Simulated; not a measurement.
# Fe4N (Pm-3m): from the cell to its phonons, part 2 of 3

How does Fe4N (Pm-3m) vibrate, and is this structure a minimum?

DFT PBEsol, scalar-relativistic, plane waves, PAW; PAW set soft_1.

So far. Step 7 (The orders compared): The start carried on is the ferromagnetic one.

**8. Relaxation**

The cell and atoms are relaxed, since residual forces and stress would shift the frequencies.

System of this step: Fe4N (Pm-3m). The structure is cubic, space group Pm-3m (No. 221). The conventional cell has a = 3.674 Å, b = 3.674 Å, c = 3.674 Å, α = 90.00°, β = 90.00°, γ = 90.00°. Nearest to Fe lie 2 N at 1.84 Å. Nearest to Fe lie 12 Fe at 2.60 Å. Nearest to N lie 6 Fe at 1.84 Å. Farther neighbours and most contacts between anions are not listed.

The input, input.yaml:

```yaml
crystal:
  lattice:
    - [3.673673, 0.0, 0.0]
    - [0.0, 3.673673, 0.0]
    - [0.0, 0.0, 3.673673]
  atoms:
    - { symbol: Fe, position: [0.0, 0.5, 0.5], spin: 1.51 }
    - { symbol: Fe, position: [0.5, 0.5, 0.0], spin: 1.51 }
    - { symbol: Fe, position: [0.5, 0.0, 0.5], spin: 1.51 }
    - { symbol: Fe, position: [0.0, 0.0, 0.0], spin: 3.29 }
    - { symbol: "N", position: [0.5, 0.5, 0.5] }
kpoints:
  mp_grid: { grid: [10, 10, 10] }
hamiltonian:
  xc: pbesol
  pseudopotentials: { kind: paw, paw: { folder: soft_1 }, xc_functional: pbe }
scf:
  occupations: { method: gaussian, width: 0.1 }
output:
  forces: true
  stress: true
  eigenvalues: true
  populations: true
  write_density: true
  write_potential: true
  elf: true
  volumetric_format: npy
magnetization:
  spin_polarized: true
relax:
  adjacent_minimum: "off"
  f_tol: 0.005
  max_steps: 80
  cell: { stress_tol: 0.05 }
```

Command:

```bash
$ dft run input.yaml --threads 4 --pin off --max-ram 10240MiB --backend cpu --events-out ev --progress --plain --runs-dir out
```

Numbers of over 12 decimals in the logs are rounded to 6 here.

Output:

```text
[...]
Crystal: 5 atoms, lattice volume = 49.579 Å³
Basis set: ecut = 420 eV, 949 PW (Γ), exchange–correlation on 50×50×50 points (8 copies of the dense FFT grid, shifted against one another)
Bands: 47, of which v1, the nominal top of the filled ones, is band 35 counted from 1 (34 counted from 0)
Symmetry: 48 space group operations
[...]
k-points: 56 of 1000
[...]
Starting moments: Σ|m| = 7.82 μB on 4 of 5 sites
[...]
SCF iter   1: F=—  HF=-18171.162848 eV  |F-HF|=—  |Δ(HF+E_count)|=         —  Δρ=6.09e-2 (↑4.40e-2 ↓6.09e-2)  dr2=3.89e0  dr2_m=1.83e-1  M=7.190 μB ∫|m|=7.324 μB  β_m=0.30  ethr=3.10e-3  ⟨swp⟩=5.3  Hψ=16108  notcnv=0  defer=55
[...]
SCF iter  15: F=-18174.382752 eV  HF=-18174.382752 eV  |F-HF|=9.43e-8  |Δ(HF+E_count)|=   1.39e-8  Δρ=9.83e-6 (↑4.03e-6 ↓9.83e-6)  dr2=9.90e-8  dr2_m=6.20e-9  M=7.410 μB ∫|m|=7.713 μB  ethr=3.84e-11  ⟨swp⟩=10.7  Hψ=32097  notcnv=0
SCF 1 converged in 15 iterations: F = -18174.382752 eV  dr2 = 9.90e-8
[...]
relax step   1: F+E_penalty+E_count = -18174.38275237 eV  Δ(F+E_penalty+E_count) = +0.000e0 eV  max|allowed force component| = 5.853e-29 eV/Å  Δτ_max = 0.0000 Å  P = +2.325 GPa  Ω = 49.579 Å³  (15 SCF iters, dr2 threshold 1.00e-7 eV, accepted)
Crystal: 5 atoms, lattice volume = 49.807 Å³
[...]
SCF iter  12: F=-18174.385047 eV  HF=-18174.385047 eV  |F-HF|=3.25e-8  |Δ(HF+E_count)|=   1.48e-8  Δρ=6.10e-6 (↑2.06e-6 ↓6.10e-6)  dr2=3.43e-8  dr2_m=2.61e-9  M=7.513 μB ∫|m|=7.819 μB  ethr=9.33e-12  ⟨swp⟩=4.8  Hψ=27749  notcnv=0
SCF 2 converged in 12 iterations: F = -18174.385047 eV  dr2 = 3.43e-8
relax step   2: F+E_penalty+E_count = -18174.38504694 eV  Δ(F+E_penalty+E_count) = -2.295e-3 eV  max|allowed force component| = 1.077e-28 eV/Å  Δτ_max = 0.0000 Å  P = +1.430 GPa  Ω = 49.807 Å³  energy of the carried Pulay correction = -3.664e-4 eV  (12 SCF iters, dr2 threshold 5.00e-7 eV, accepted)
Crystal: 5 atoms, lattice volume = 50.174 Å³
[...]
SCF iter  12: F=-18174.386138 eV  HF=-18174.386138 eV  |F-HF|=1.29e-8  |Δ(HF+E_count)|=   3.79e-8  Δρ=3.88e-6 (↑1.21e-6 ↓3.88e-6)  dr2=1.38e-8  dr2_m=1.30e-9  M=7.679 μB ∫|m|=7.989 μB  ethr=2.88e-11  ⟨swp⟩=5.3  Hψ=29429  notcnv=0
SCF 3 converged in 12 iterations: F = -18174.386138 eV  dr2 = 1.38e-8
relax step   3: F+E_penalty+E_count = -18174.38613761 eV  Δ(F+E_penalty+E_count) = -1.091e-3 eV  max|allowed force component| = 1.323e-28 eV/Å  Δτ_max = 0.0000 Å  P = +0.043 GPa  Ω = 50.174 Å³  energy of the carried Pulay correction = -9.552e-4 eV  (12 SCF iters, dr2 threshold 5.00e-7 eV, accepted)
[...]
relax step   4: F+E_penalty+E_count = -18174.38717394 eV  Δ(F+E_penalty+E_count) = -1.036e-3 eV  max|allowed force component| = 6.984e-29 eV/Å  Δτ_max = 0.0000 Å  P = +0.062 GPa  Ω = 50.174 Å³  stress off target by 6.23e-2 GPa  SCF on the basis re-selected at this cell (its energy is not comparable with the rows above)  (11 SCF iters)
[...]
relax step   5: F+E_penalty+E_count = -18174.38715089 eV  Δ(F+E_penalty+E_count) = +2.305e-5 eV  max|allowed force component| = 3.471e-29 eV/Å  Δτ_max = 0.0000 Å  P = +0.001 GPa  Ω = 50.191 Å³  energy of the carried Pulay correction = -2.636e-5 eV  (11 SCF iters, dr2 threshold 9.70e-9 eV, accepted)
[...]
SCF iter   1: F=—  HF=-18174.387157 eV  |F-HF|=—  |Δ(HF+E_count)|=         —  Δρ=9.71e-7 (↑9.71e-7 ↓8.41e-7)  dr2=1.72e-10  dr2_m=3.21e-10  M=7.687 μB ∫|m|=7.997 μB  β_m=0.65  ethr=4.28e-8  ⟨swp⟩=3.4  Hψ=32519  notcnv=0
eigensolver tolerance schedule: the retry pair's looser diagonalisation over-reported the residual by 171821.83 of it (diagonalisation noise at an unbounded share of the residual, at the tolerance the schedule requests for it); recorded, not acted on — ethr = c·dr2/N_el stays at c = 1.0e-1
[...]
SCF iter   2: F=—  HF=-18174.387151 eV  |F-HF|=—  |Δ(HF+E_count)|=   6.60e-6  Δρ=7.70e-7 (↑7.70e-7 ↓7.03e-7)  dr2=1.01e-9  dr2_m=1.02e-11  M=7.687 μB ∫|m|=7.997 μB  β_m=0.30  ethr=1.00e-12  ⟨swp⟩=3.7  Hψ=14105  notcnv=0
[...]
SCF iter   7: F=-18174.387151 eV  HF=-18174.387151 eV  |F-HF|=1.82e-11  |Δ(HF+E_count)|=  3.64e-12  Δρ=1.32e-7 (↑1.10e-7 ↓1.32e-7)  dr2=2.03e-11  dr2_m=1.33e-12  M=7.687 μB ∫|m|=7.997 μB  ethr=1.00e-12  ⟨swp⟩=3.6  Hψ=19946  notcnv=0
SCF 6 converged in 7 iterations: F = -18174.387151 eV  dr2 = 2.03e-11
relax step   6: F+E_penalty+E_count = -18174.38715089 eV  Δ(F+E_penalty+E_count) = -1.022e-9 eV  max|allowed force component| = 2.472e-29 eV/Å  Δτ_max = 0.0000 Å  P = +0.002 GPa  Ω = 50.191 Å³  stress off target by 2.07e-3 GPa  SCF on the basis re-selected at this cell (its energy is not comparable with the rows above)  (7 SCF iters)
[...]
SCF converged after 7 iterations
Magnetization: 7.6866 μB (38.3433 up, 30.6567 down)
Absolute magnetization: 7.9971 μB (∫|ρ↑−ρ↓|, with the PAW one-centre terms)
[...]
Per-site moments (μB) at R_I (Å): [(1.477536, 0.760797), (1.477536, 0.760797), (1.477536, 0.760797), (2.971499, 1.075930), (-0.00969405, 0.760797)]
Free energy (F): -18174.387151 eV
[...]
Internal energy: -18174.354708 eV  (E = F + TS)
E sigma→0 (E₀):  -18174.370929 eV
Entropy (-TS):   -0.032443 eV (-6.489 meV/atom)
Fermi energy:    18.414817 eV
[...]
--- Stress (GPa, compression-positive) ---
        0.002067      -0.000000      -0.000000
       -0.000000       0.002067       0.000000
       -0.000000       0.000000       0.002067
  P = ⅓ Tr σ = 0.0021 GPa (0.021 kbar)
--- Band table (eV; the first three rows and the last of 112) ---
  k-point 0 ↑: bands = [... 31 lower, 17.5075, 17.5075, 18.0888, 18.0888, 18.0888, 18.1353, 18.1353, 18.1353, ... 8 higher]
  k-point 1 ↑: bands = [... 31 lower, 17.4834, 17.5183, 18.0120, 18.0120, 18.0882, 18.0882, 18.0889, 18.1237, ... 8 higher]
  k-point 2 ↑: bands = [... 31 lower, 17.4148, 17.4575, 17.7082, 17.7082, 17.9858, 18.0890, 18.0890, 18.0892, ... 8 higher]
  k-point 55 ↓: bands = [... 31 lower, 18.0600, 19.7382, 19.7382, 19.7382, 19.8825, 19.8825, 19.8825, 20.3063, ... 8 higher]
--- Relaxed structure (4 steps of the walk, 4 accepted, 2 SCFs on fresh bases) ---
  F+E_penalty+E_count = -18174.38715089 eV   max|allowed force component| = 2.472e-29 eV/Å   (the final SCF, on the basis selected at the relaxed cell)
  cell:  # Å, volume = 50.1909 Å³
    - [3.688715, 0, 0]
    - [0, 3.688715, 0]
    - [0, 0, 3.688715]
  atoms:
    - { symbol: Fe, position: [0, 0.5, 0.5] }
    - { symbol: Fe, position: [0.5, 0.5, 0] }
    - { symbol: Fe, position: [0.5, 0, 0.5] }
    - { symbol: Fe, position: [0, 0, 0] }
    - { symbol: N, position: [0.5, 0.5, 0.5] }
--- Löwdin populations: 5 sites ---
  site symbol       q [e]    m [muB]
     0     Fe     15.6313     1.6145
     1     Fe     15.6313     1.6145
     2     Fe     15.6313     1.6145
     3     Fe     15.5936     3.0293
     4      N      5.6906    -0.0129
  spilling = 0.011910 (of n_electrons = 69.000000)
```

Wall time 34 s (4 threads of Arm Neoverse V2, shared host); peak memory 0.52 GiB; 2.2 min of CPU time.

Step by step:

| step | energy less that of the first step (eV) | largest force component (eV/Å) | pressure (GPa) | volume (Å³) |
| --- | --- | --- | --- | --- |
| 1 | 0.0000 | 0.0000 | 2.33 | 49.58 |
| 2 | -0.0023 | 0.0000 | 1.43 | 49.81 |
| 3 | -0.0034 | 0.0000 | 0.04 | 50.17 |
| 4* | -0.0044 | 0.0000 | 0.06 | 50.17 |
| 5 | -0.0044 | 0.0000 | 0.00 | 50.19 |
| 6* | -0.0044 | 0.0000 | 0.00 | 50.19 |

Relaxation steps marked * repeat the geometry before them on a plane-wave basis chosen anew for their cell, so energy and pressure can jump there.

The run keeps the 48 symmetry operations that it works with, so distortions that break them were not tested.

| conventional cell, symmetrised | before | after | change |
| --- | --- | --- | --- |
| a (Å) | 3.674 | 3.689 | +0.4 % |
| b (Å) | 3.674 | 3.689 | +0.4 % |
| c (Å) | 3.674 | 3.689 | +0.4 % |
| volume (Å³/atom) | 9.92 | 10.04 | +1.2 % |

The relaxed structure:

```
Fe N
1.0
     3.68872    0.00000    0.00000
     0.00000    3.68872    0.00000
     0.00000    0.00000    3.68872
Fe N
4 1
Direct
  0.00000 0.50000 0.50000
  0.50000 0.50000 0.00000
  0.50000 0.00000 0.50000
  0.00000 0.00000 0.00000
  0.50000 0.50000 0.50000
```

This step gave:

```yaml
magnetization: 7.687 μB
absolute_magnetization: 7.997 μB
site_moments: 1.478, 1.478, 1.478, 2.971, -0.009694 μB
pressure: 0.002067 GPa
volume_per_atom: 10.04 Å³
```

Spin density in the ac plane at fractional y = 0.500, with atoms of Fe and N within 0.2 Å of it.

Ten even steps from '0' (0.0 e/Å³) to '9' (3.1 e/Å³), each cell a mean:
```
00000257410000
00000112100000
00000000000000
00000000000000
21000000000001
64100000000014
95100000000027
84100000000015
32000000000012
00000000000000
00000000000000
00000011100000
00000245410000
00000389620000
```
Columns run along a (3.7 Å), rows up along c (3.7 Å). Atoms in or near the plane, at fractional coordinates: Fe at (0.00, 0.50), Fe at (0.50, 0.00), N at (0.50, 0.50).

Electrostatic potential energy in the ac plane at fractional y = 0.500, with atoms of Fe and N within 0.2 Å of it. With pseudopotentials it is smooth inside the atoms' cores, unlike the true potential.

Ten even steps from '_' (-42 eV) to '@' (21 eV), each cell a mean:
```
@@@@@@%%++::______--**@@@@@@
@@@@@@@@##==::..::==##@@@@@@
@@@@@@@@%%##++==++##%%@@@@@@
****%%@@@@%%####%%%%@@%%##**
::--++%%%%##++++**%%%%##==--
__..--**##++::..--**%%++::__
____::++##==____..++##==..__
____::**##==..__::++##++::__
..::==##%%##====++##%%##==::
++**##@@@@%%######%%@@%%##++
%%%%@@@@@@##**++**%%@@@@@@%%
@@@@@@@@##==::::--++%%@@@@@@
@@@@@@%%**::____..--**@@@@@@
@@@@@@%%++..______::**@@@@@@
```
Columns run along a (3.7 Å; values clipped at the 3rd and 97th percentile), rows up along c (3.7 Å). Atoms in or near the plane, at fractional coordinates: Fe at (0.00, 0.50), Fe at (0.50, 0.00), N at (0.50, 0.50).

ELF in the ac plane at fractional y = 0.500, with atoms of Fe and N within 0.2 Å of it. It is the smooth field of the valence electrons, not physical close to the nuclei.

Ten even steps from '_' (0.12) to '@' (0.89), each cell a mean:
```
::::..__..--##%%**--....::::
::::::..__::--==--..__..::::
__......____......____......
....__..::--====----..____..
--::..__--##%%%%##**--__..--
##++::..++%%++==**##--..--**
@@##--..++##::__==%%==..==%%
%%**--..++%%==::++%%==..--##
==--..__==##%%##%%##--__::--
....____::==++++++--::____..
____....____......__......__
..::::..__..----::..__..::..
::::::__..--**##++::....::::
::::..__..==%%@@##--..__::::
```
Columns run along a (3.7 Å), rows up along c (3.7 Å). Atoms in or near the plane, at fractional coordinates: Fe at (0.00, 0.50), Fe at (0.50, 0.00), N at (0.50, 0.50).

In this step the volume went from 9.92 to 10.04 Å³/atom.

**9. Relaxing to small forces for the phonons**

Phonons need a cell at rest on their own settings, so the relaxation is repeated with tight tolerances on forces and stress, using the mesh and the filling of the phonon run that follows.

The input, input.yaml:

```yaml
crystal:
  lattice:
    - [3.6887150669, 0.0, 0.0]
    - [0.0, 3.6887150669, 0.0]
    - [0.0, 0.0, 3.6887150669]
  atoms:
    - { symbol: Fe, position: [0.0, 0.5, 0.5], spin: 1.63 }
    - { symbol: Fe, position: [0.5, 0.5, 0.0], spin: 1.63 }
    - { symbol: Fe, position: [0.5, 0.0, 0.5], spin: 1.63 }
    - { symbol: Fe, position: [0.0, 0.0, 0.0], spin: 3.27 }
    - { symbol: "N", position: [0.5, 0.5, 0.5] }
kpoints:
  mp_grid: { grid: [12, 12, 12] }
hamiltonian:
  xc: pbesol
  pseudopotentials: { kind: paw, paw: { folder: soft_1 }, xc_functional: pbe }
scf:
  occupations: { method: gaussian, width: 0.15 }
output:
  forces: true
  stress: true
  eigenvalues: true
  populations: true
magnetization:
  spin_polarized: true
relax:
  adjacent_minimum: "off"
  f_tol: 0.001
  max_steps: 60
  cell: { stress_tol: 0.01 }
```

Output:

```text
[...]
Crystal: 5 atoms, lattice volume = 50.191 Å³
Basis set: ecut = 420 eV, 949 PW (Γ), exchange–correlation on 50×50×50 points (8 copies of the dense FFT grid, shifted against one another)
Bands: 47, of which v1, the nominal top of the filled ones, is band 35 counted from 1 (34 counted from 0)
Symmetry: 48 space group operations
[...]
- { symbol: Fe, position: [0.5, 0, 0.5] }
    - { symbol: Fe, position: [0, 0, 0] }
    - { symbol: N, position: [0.5, 0.5, 0.5] }
--- Löwdin populations: 5 sites ---
  site symbol       q [e]    m [muB]
     0     Fe     15.6283     1.6476
     1     Fe     15.6283     1.6476
     2     Fe     15.6283     1.6476
     3     Fe     15.5962     3.0268
     4      N      5.6952    -0.0093
  spilling = 0.011939 (of n_electrons = 69.000000)
[key lines of the parts left out:]
SCF converged after 13 iterations
Magnetization: 7.7860 μB (38.3930 up, 30.6070 down)
Free energy (F): -18174.407777 eV
Fermi energy:    18.389817 eV
P = ⅓ Tr σ = 0.0048 GPa (0.048 kbar)
```

The job ended after 34 s (4 threads; peak memory 0.59 GiB; 2.1 min of CPU time).

Little changed from the start: no atom moved by 0.005 Å and no cell edge by 0.1 %.

This step gave:

```yaml
magnetization: 7.786 μB
absolute_magnetization: 8.092 μB
site_moments: 1.507, 1.507, 1.507, 2.970, -0.007606 μB
pressure: 0.004831 GPa
volume_per_atom: 10.06 Å³
```

The forces vanish by symmetry and the pressure is 0.005 GPa, within the tolerances set. The cell now holds 10.06 Å³/atom.

(Continued in part 3 of 3.)

[Logs are printed without paths, hosts, clocks, repeated set-up lines and the standing remarks that a program may print on its own settings, such as how far it seeks lower states.]

[Hosts, paths, dates, database ids (printed as entryN), source tags and the programs' standing remarks are cut or masked in the printed files.]
